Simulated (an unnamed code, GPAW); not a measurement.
**NaTaS3 (model structure): what the settings do to the optical spectrum**

Aim: to see which settings the spectrum of NaTaS3 (model structure) depends on. The structure is a model built here, which may or may not match a known phase. It was built so: All K replaced by Na and O replaced by S in the Pm-3m structure of KTaO3. The cell is first relaxed with the unnamed code.

Method: DFT, PBE, plane-wave PAW (GPAW data sets), scalar-relativistic, RPA, optical limit, in GPAW 26.7.0.

## (1) Starting point

The structure is cubic, space group Pm-3m (No. 221). Conventional cell: a = 4.491 Å, b = 4.491 Å, c = 4.491 Å, α = 90.00°, β = 90.00°, γ = 90.00°. Ta has 6 S at 2.25 Å nearest. Nearest to S lie 2 Ta at 2.25 Å and 4 Na at 3.18 Å. Na has 12 S at 3.18 Å nearest. All K replaced by Na and O replaced by S in the Pm-3m structure of KTaO3. Farther neighbours and most contacts between anions are not listed.

Structure file:

```cif
data_structure
_symmetry_space_group_name_H-M 'Pm-3m'
_symmetry_Int_Tables_number 221
_cell_length_a 4.4912
_cell_length_b 4.4912
_cell_length_c 4.4912
_cell_angle_alpha 90.000
_cell_angle_beta 90.000
_cell_angle_gamma 90.000
_cell_volume 90.59
loop_
_atom_site_label
_atom_site_type_symbol
_atom_site_symmetry_multiplicity
_atom_site_Wyckoff_symbol
_atom_site_fract_x
_atom_site_fract_y
_atom_site_fract_z
_atom_site_occupancy
Ta1 Ta 1 a 0.00000 0.00000 0.00000 1
S1 S 3 d 0.00000 0.00000 0.50000 1
Na1 Na 1 b 0.50000 0.50000 0.50000 1
```

## (2) Relaxation

Spectra hang on bond lengths, so the cell is first brought to its minimum.

This step: DFT, PBE, plane-wave PAW, default files, scalar-relativistic, relaxation (unnamed code).

input.yaml

```yaml
crystal:
  lattice:
    - [4.49120298, 0.0, 0.0]
    - [0.0, 4.49120298, 0.0]
    - [0.0, 0.0, 4.49120298]
  atoms:
    - { symbol: Ta, position: [0.0, 0.0, 0.0] }
    - { symbol: S, position: [0.0, 0.0, 0.5] }
    - { symbol: S, position: [0.0, 0.5, 0.0] }
    - { symbol: S, position: [0.5, 0.0, 0.0] }
    - { symbol: Na, position: [0.5, 0.5, 0.5] }
kpoints:
  mp_grid: { grid: [5, 5, 5] }
scf:
  occupations: { method: fermi_dirac, width: 0.05 }
hamiltonian:
  xc: pbe
output:
  forces: true
  stress: true
relax:
  f_tol: 0.02
  max_steps: 50
  cell: {}
```

On the command line:

```console
> dft run input.yaml --threads 1 --pin off --max-ram 4096MiB --backend cpu --events-out ev --progress --plain --runs-dir out
```

Numbers of over 12 decimals in the logs are rounded to 6 here.

What it wrote:

```text
Engine: dft, x86_64-unknown-linux-gnu
Pseudopotentials: kind: paw
Pseudopotential: Ta, paw, valence charge 13, recommended cutoff 420 eV (normal), Ta.paw
Pseudopotential: S, paw, valence charge 6, recommended cutoff 420 eV (normal), S.paw
Pseudopotential: Na, paw, valence charge 9, recommended cutoff 420 eV (normal), Na.paw
Functional definition: PBE
  parameter kappa = 0.804
[...]
F+E_penalty+E_count = -14129.16682908 eV   max|allowed force component| = 1.198e-29 eV/Å   (the final SCF, on the basis selected at the relaxed cell)
  cell:  # Å, volume = 112.6887 Å³
    - [4.830144, 0, 0]
    - [0, 4.830144, 0]
    - [0, 0, 4.830144]
  atoms:
    - { symbol: Ta, position: [0, 0, 0] }
    - { symbol: S, position: [0, 0, 0.5] }
    - { symbol: S, position: [0, 0.5, 0] }
    - { symbol: S, position: [0.5, 0, 0] }
    - { symbol: Na, position: [0.5, 0.5, 0.5] }
[key lines of the parts left out:]
SCF converged after 7 iterations
Free energy (F): -14129.166829 eV
Fermi energy:    6.215150 eV
P = ⅓ Tr σ = 0.0002 GPa (0.002 kbar)
```

Run time: 12 s. Hardware: 1 thread of Intel Xeon 6975P-C (Granite Rapids), shared host; peak memory 0.43 GiB.

The steps of the relaxation:

| step | energy less that of the first step (eV) | largest force component (eV/Å) | pressure (GPa) | volume (Å³) |
| --- | --- | --- | --- | --- |
| 1 | 0.0000 | 0.0000 | 29.12 | 90.59 |
| 2 | -1.4819 | 0.0000 | 7.44 | 104.50 |
| 3 | -1.6446 | 0.0000 | 1.83 | 110.30 |
| 4 | -1.6567 | 0.0000 | -0.33 | 113.04 |
| 5 | -1.6572 | 0.0000 | -0.01 | 112.61 |
| 6* | -1.6635 | 0.0000 | 0.06 | 112.61 |
| 7 | -1.6635 | 0.0000 | 0.00 | 112.69 |
| 8* | -1.6635 | 0.0000 | 0.00 | 112.69 |

Relaxation steps marked * repeat the geometry before them on a plane-wave basis chosen anew for their cell, so energy and pressure can jump there.

Forces are held to the 48 operations that the run works with; a distortion that breaks them can't arise in this run.

| conventional cell, symmetrised | before | after | change |
| --- | --- | --- | --- |
| a (Å) | 4.491 | 4.830 | +7.5 % |
| b (Å) | 4.491 | 4.830 | +7.5 % |
| c (Å) | 4.491 | 4.830 | +7.5 % |
| volume (Å³/atom) | 18.12 | 22.54 | +24.4 % |

Final coordinates:

```cif
data_structure
_symmetry_space_group_name_H-M 'P 1'
_symmetry_Int_Tables_number 1
_cell_length_a 4.8301
_cell_length_b 4.8301
_cell_length_c 4.8301
_cell_angle_alpha 90.000
_cell_angle_beta 90.000
_cell_angle_gamma 90.000
_cell_volume 112.69
loop_
_atom_site_label
_atom_site_type_symbol
_atom_site_fract_x
_atom_site_fract_y
_atom_site_fract_z
_atom_site_occupancy
Ta1 Ta 0.00000 0.00000 0.00000 1
S2 S 0.00000 0.00000 0.50000 1
S3 S 0.00000 0.50000 0.00000 1
S4 S 0.50000 0.00000 0.00000 1
Na5 Na 0.50000 0.50000 0.50000 1
```

The relaxation ends with a pressure of 0.00 GPa.

## (3) Ground state

The self-consistent density comes first; it also tells whether there is a gap, which decides the occupations and the need for a Drude term.

This step: DFT, PBE, plane-wave PAW (GPAW data sets), scalar-relativistic, ground state (GPAW 26.7.0).

gs.py

```python
from ase import Atoms
from ase.dft.bandgap import bandgap
from gpaw import GPAW, PW, FermiDirac

atoms = Atoms(['Ta', 'S', 'S', 'S', 'Na'],
              cell=[[4.830143992000, 0.000000000000, 0.000000000000],
                    [0.000000000000, 4.830143992000, 0.000000000000],
                    [0.000000000000, 0.000000000000, 4.830143992000]],
              scaled_positions=[[0.000000000000, 1.000000000000, 1.000000000000],
                                [1.000000000000, 0.000000000000, 0.500000000000],
                                [1.000000000000, 0.500000000000, 1.000000000000],
                                [0.500000000000, 1.000000000000, 0.000000000000],
                                [0.500000000000, 0.500000000000, 0.500000000000]],
              pbc=[True, True, True])
atoms.calc = GPAW(mode=PW(500), xc='PBE', kpts={'size': (5, 5, 5), 'gamma': True},
                  occupations=FermiDirac(0.05), maxiter=150, txt='gs.txt')
print('energy (eV)', atoms.get_potential_energy())
print('Fermi level (eV)', atoms.calc.get_fermi_level())
print('valence electrons', atoms.calc.get_number_of_electrons())
print('gap (eV)', bandgap(atoms.calc, output=None)[0])
print('direct gap (eV)', bandgap(atoms.calc, direct=True, output=None)[0])
atoms.calc.write('gs.gpw')
```

On the command line:

```console
> OMP_NUM_THREADS=1 python gs.py
```

What it wrote:

```text
__  _  _
 | _ |_)|_||  |
 |__||  | ||/\| - 26.7.0

Versions:
  Python: 3.12.14
  ASE:    3.29.0
  Numpy:  2.5.5
  Scipy:  1.18.1
  Libxc:  7.0.0

Input parameters:
  mode=PW(ecut=500.0),
  kpts=MonkhorstPack(size=(5, 5, 5), gamma=True),
  maxiter=150,
  occupations=Occupations(name='fermi-dirac', width=0.05, fixmagmom=False),
  xc=XC(name='PBE')

Diagonalizing LCAO Hamiltonian
Converting LCAO to pw mode
[...]
| band index |      eig [eV] | occ [0-2] |
|          0 |       -64.447 |     2.000 |
|        ... |               |           |
|         14 |         3.116 |     2.000 |
|         15 |         3.116 |     2.000 |
[...]
|         25 |         9.208 |     0.000 |
|         26 |        10.498 |     0.000 |

No gap
No difference between direct/indirect transitions

--- standard output ---
energy (eV) -27.760817
Fermi level (eV) 4.279029
valence electrons 38.0
gap (eV) 0.0
direct gap (eV) 0.0
[key lines of the parts left out:]
Converged in 9 steps
Free energy:     -27.773317
dipole moment: (13.571088, 17.393130, 17.393130)  # |e|*Ang
```

Read-outs, printed or worked out from the files:

```
energy       : -27.76 eV
Fermi energy : 4.279 eV
electrons    : 38
```

There are states at the Fermi level within the smearing, so the occupations stay smeared and the carriers get a Drude term.

## (4) Bands for the response

The response needs many more empty bands than the density does.

This step: DFT, PBE, plane-wave PAW (GPAW data sets), scalar-relativistic, bands at fixed density (GPAW 26.7.0).

nscf.py

```python
from ase.dft.bandgap import bandgap
from gpaw import GPAW, FermiDirac

calc = GPAW('gs.gpw').fixed_density(kpts={'size': (8, 8, 8), 'gamma': True}, nbands=63, convergence={'bands': 57},
                                    occupations=FermiDirac(0.05), txt='nscf.txt')
print('gap (eV)', bandgap(calc, output=None)[0])
print('direct gap (eV)', bandgap(calc, direct=True, output=None)[0])
print('top band over the Fermi level (eV)', min(calc.get_eigenvalues(kpt=k)[56] for k in range(len(calc.get_ibz_k_points()))) - calc.get_fermi_level())
calc.write('full.gpw', mode='all')
```

On the command line:

```console
> OMP_NUM_THREADS=1 python nscf.py
```

What it wrote:

```text
Diagonalizing LCAO Hamiltonian
Converting LCAO to pw mode
convergence criteria:
- Maximum integral of absolute [eigenst]ate change: 4e-08 eV^2 / valence electron
maximum number of iterations: 150

SCF iterations
|iter     |      energy | eigst |  dens |
|iter:   1||             | +3.31 |       |
|iter:   2||             | +2.13 |       |
|iter:   3||             | +1.05 |       |
[...]
|iter:  11||             | -6.38 |       |
|iter:  12||             | -7.07 |       |
|iter:  13||             | -7.59c|       |
SCF steps: 13
  __  _  _
 | _ |_)|_||  |
 |__||  | ||/\| - 26.7.0

Versions:
  Python: 3.12.14
  ASE:    3.29.0
  Numpy:  2.5.5
  Scipy:  1.18.1
  Libxc:  7.0.0

Input parameters:
  mode=PW(ecut=500.0),
  convergence={'bands': 57},
  gpts=array([25, 25, 25]),
  kpts=MonkhorstPack(size=(8, 8, 8), gamma=True),
  maxiter=150,
  nbands=63,
  occupations=Occupations(name='fermi-dirac', width=0.05, fixmagmom=False),
  parallel={},
  xc=XC(name='PBE')

--- standard output ---
gap (eV) 0.0
direct gap (eV) 0.0
top band over the Fermi level (eV) 21.213401
```

## (5) Dielectric function, RPA

Local fields let the induced charge screen the field inside the cell, which as a rule lowers ε, most along directions where the density is uneven.

This step: DFT, PBE, plane-wave PAW (GPAW data sets), scalar-relativistic, RPA, optical limit (GPAW 26.7.0).

df.py

```python
from gpaw.response.df import DielectricFunction

df = DielectricFunction('full.gpw', frequencies={'type': 'nonlinear', 'domega0': 0.03, 'omega2': 8},
                        ecut=30,
                        eta=0.2,
                        nbands=57,
                        rate=0.1,
                        txt='df.txt')
for direction in ['x']:
    df.get_dielectric_function(xc='RPA', direction=direction, filename=f'df_{direction}.csv')
```

On the command line:

```console
> OMP_NUM_THREADS=1 python df.py
```

What it wrote:

```text
Using integrator: PointIntegrator
NonLinearFrequencyDescriptor(from 0.000 to 92.916 eV, 534 points)
Nonperiodic BCs:  [False False False]
Using integrator: PointIntegrator
NonLinearFrequencyDescriptor(from 0.000 to 92.916 eV, 534 points)
Nonperiodic BCs:  [False False False]
Using integrator: PointIntegrator

Calculating chi0 body with:
    Ground state adapter containing:
    Number of spins: 1
    Number of kpoints: 512
    Number of irreducible kpoints: 35
    Number of completely occupied states: 16
    Number of partially occupied states: 22

[...]
Integral kind: spectral function wings

Calculating drude chi0 with:
    Number of frequency points:534
    Plasma frequency decay rate: 0.1 eV

    Ground state adapter containing:
    Number of spins: 1
    Number of kpoints: 512
    Number of irreducible kpoints: 35
    Number of completely occupied states: 16
    Number of partially occupied states: 22

Symmetries of q_c:
    Direct symmetries (Uq -> q): 48
    Indirect symmetries (TUq -> q): 0
In total 48 allowed symmetries.

35 groups of equivalent kpoints. 93.1640625% reduction.

Integral kind: intraband
Plasma frequency:
[[2.23-0.j 0.  -0.j 0.  +0.j]
 [0.  -0.j 2.23-0.j 0.  +0.j]
 [0.  +0.j 0.  +0.j 2.23-0.j]]
```

The Im ε, E ∥ x has structure finer than the step of the table below, so its rows give means over 0.5 eV, whole bins alone (the curve runs from 0.305 to 15.0 eV). Peaks (eV: height): 1.52: 16.9, 2.43: 12.1.

Sum at mesh points, not converged in k. Table of Im ε, E ∥ x by photon energy; means over each step:

| photon energy (eV) | Im ε, E ∥ x |
| --- | --- |
| 1.0 | 4.40 |
| 1.5 | 12.9 |
| 2.0 | 7.41 |
| 2.5 | 11.5 |
| 3.0 | 7.48 |
| 3.5 | 4.28 |
| 4.0 | 3.47 |
| 4.5 | 3.00 |
| 5.0 | 2.95 |
| 5.5 | 2.98 |
| 6.0 | 4.12 |
| 6.5 | 3.57 |
| 7.0 | 4.26 |
| 7.5 | 3.67 |
| 8.0 | 2.93 |
| 8.5 | 2.70 |
| 9.0 | 2.72 |
| 9.5 | 2.44 |
| 10.0 | 1.95 |
| 10.5 | 1.51 |
| 11.0 | 1.44 |
| 11.5 | 1.31 |
| 12.0 | 1.18 |
| 12.5 | 1.14 |
| 13.0 | 1.04 |
| 13.5 | 0.966 |
| 14.0 | 1.01 |
| 14.5 | 1.09 |

## (6) A changed input

In this try the input is made faulty on purpose, to show what that does.

Changes to df.py since step 5:

```diff
@@ -4,3 +4,3 @@
                         ecut=30,
-                        eta=0.2,
+                        eta=0.005,
                         nbands=57,
```

On the command line:

```console
> OMP_NUM_THREADS=1 python df.py
```

What it wrote:

```text
Using integrator: PointIntegrator
NonLinearFrequencyDescriptor(from 0.000 to 92.916 eV, 534 points)
Nonperiodic BCs:  [False False False]
Using integrator: PointIntegrator
NonLinearFrequencyDescriptor(from 0.000 to 92.916 eV, 534 points)
Nonperiodic BCs:  [False False False]
Using integrator: PointIntegrator

Calculating chi0 body with:
    Ground state adapter containing:
    Number of spins: 1
    Number of kpoints: 512
    Number of irreducible kpoints: 35
    Number of completely occupied states: 16
    Number of partially occupied states: 22

    Linear response parametrization:
    q_c: [0.0, 0.0, 0.0]
    Number of frequency points: 534
    Planewave cutoff: 30.0
    Number of bands: 57
    Number of planewaves: 33
    Broadening (eta): 0.005

Integrating chi0 body.

Symmetries of q_c:
    Direct symmetries (Uq -> q): 48
    Indirect symmetries (TUq -> q): 0
In total 48 allowed symmetries.

35 groups of equivalent kpoints. 93.1640625% reduction.

Integral kind: spectral function

Calculating chi0 optical extensions with:
    Ground state adapter containing:
    Number of spins: 1
    Number of kpoints: 512
    Number of irreducible kpoints: 35
    Number of completely occupied states: 16
    Number of partially occupied states: 22

    Linear response parametrization:
    Number of frequency points: 534
    Planewave cutoff: 30.0
    Number of bands: 57
    Number of planewaves: 33
    Broadening (eta): 0.005
Integrating chi0 head and wings.

Symmetries of q_c:
    Direct symmetries (Uq -> q): 48
    Indirect symmetries (TUq -> q): 0
In total 48 allowed symmetries.

35 groups of equivalent kpoints. 93.1640625% reduction.

Integral kind: spectral function wings

Calculating drude chi0 with:
    Number of frequency points:534
    Plasma frequency decay rate: 0.1 eV

    Ground state adapter containing:
    Number of spins: 1
    Number of kpoints: 512
    Number of irreducible kpoints: 35
    Number of completely occupied states: 16
    Number of partially occupied states: 22

Symmetries of q_c:
    Direct symmetries (Uq -> q): 48
    Indirect symmetries (TUq -> q): 0
In total 48 allowed symmetries.

35 groups of equivalent kpoints. 93.1640625% reduction.

Integral kind: intraband
Plasma frequency:
[[2.23-0.j 0.  -0.j 0.  +0.j]
 [0.  -0.j 2.23-0.j 0.  +0.j]
 [0.  +0.j 0.  +0.j 2.23-0.j]]
```

The run finished. A setting was moved off its sound value on purpose, so it serves as a test and not as the result.

The fault put into the input: a broadening far under the mesh's level spacing.

The base run's input doesn't have this fault.

The Im ε has structure finer than the step of the table below, so its rows give means over 0.5 eV, whole bins alone (the curve runs from 0.305 to 15.0 eV). Peaks (eV: height): sound run 1.52: 16.9, 2.43: 12.1; this run 1.52: 96.2, 2.36: 35.0, 2.47: 27.3, 2.74: 22.6, 3.76: 13.2.

The runs together. The Im ε by photon energy; means over each step:

| photon energy (eV) | sound run | this run |
| --- | --- | --- |
| 1.0 | 4.40 | 1.37 |
| 1.5 | 12.9 | 20.8 |
| 2.0 | 7.41 | 1.83 |
| 2.5 | 11.5 | 17.0 |
| 3.0 | 7.48 | 7.51 |
| 3.5 | 4.28 | 3.27 |
| 4.0 | 3.47 | 3.39 |
| 4.5 | 3.00 | 2.94 |
| 5.0 | 2.95 | 2.93 |
| 5.5 | 2.98 | 2.24 |
| 6.0 | 4.12 | 5.01 |
| 6.5 | 3.57 | 2.96 |
| 7.0 | 4.26 | 5.08 |
| 7.5 | 3.67 | 4.12 |
| 8.0 | 2.93 | 2.63 |
| 8.5 | 2.70 | 2.66 |
| 9.0 | 2.72 | 3.00 |
| 9.5 | 2.44 | 2.47 |
| 10.0 | 1.95 | 1.89 |
| 10.5 | 1.51 | 1.26 |
| 11.0 | 1.44 | 1.46 |
| 11.5 | 1.31 | 1.29 |
| 12.0 | 1.18 | 1.12 |
| 12.5 | 1.14 | 1.15 |
| 13.0 | 1.04 | 0.973 |
| 13.5 | 0.966 | 0.910 |
| 14.0 | 1.01 | 0.984 |
| 14.5 | 1.09 | 1.13 |

[end of part 1 of 2]

[Machine, clock and banner lines and Python warnings are left out of the logs.]

[Logs are printed without paths, hosts, clocks, repeated set-up lines and the standing remarks that a program may print on its own settings, such as how far it seeks lower states.]

[Hosts, paths, dates, database ids (printed as entryN), source tags and the programs' standing remarks are cut or masked in the printed files.]
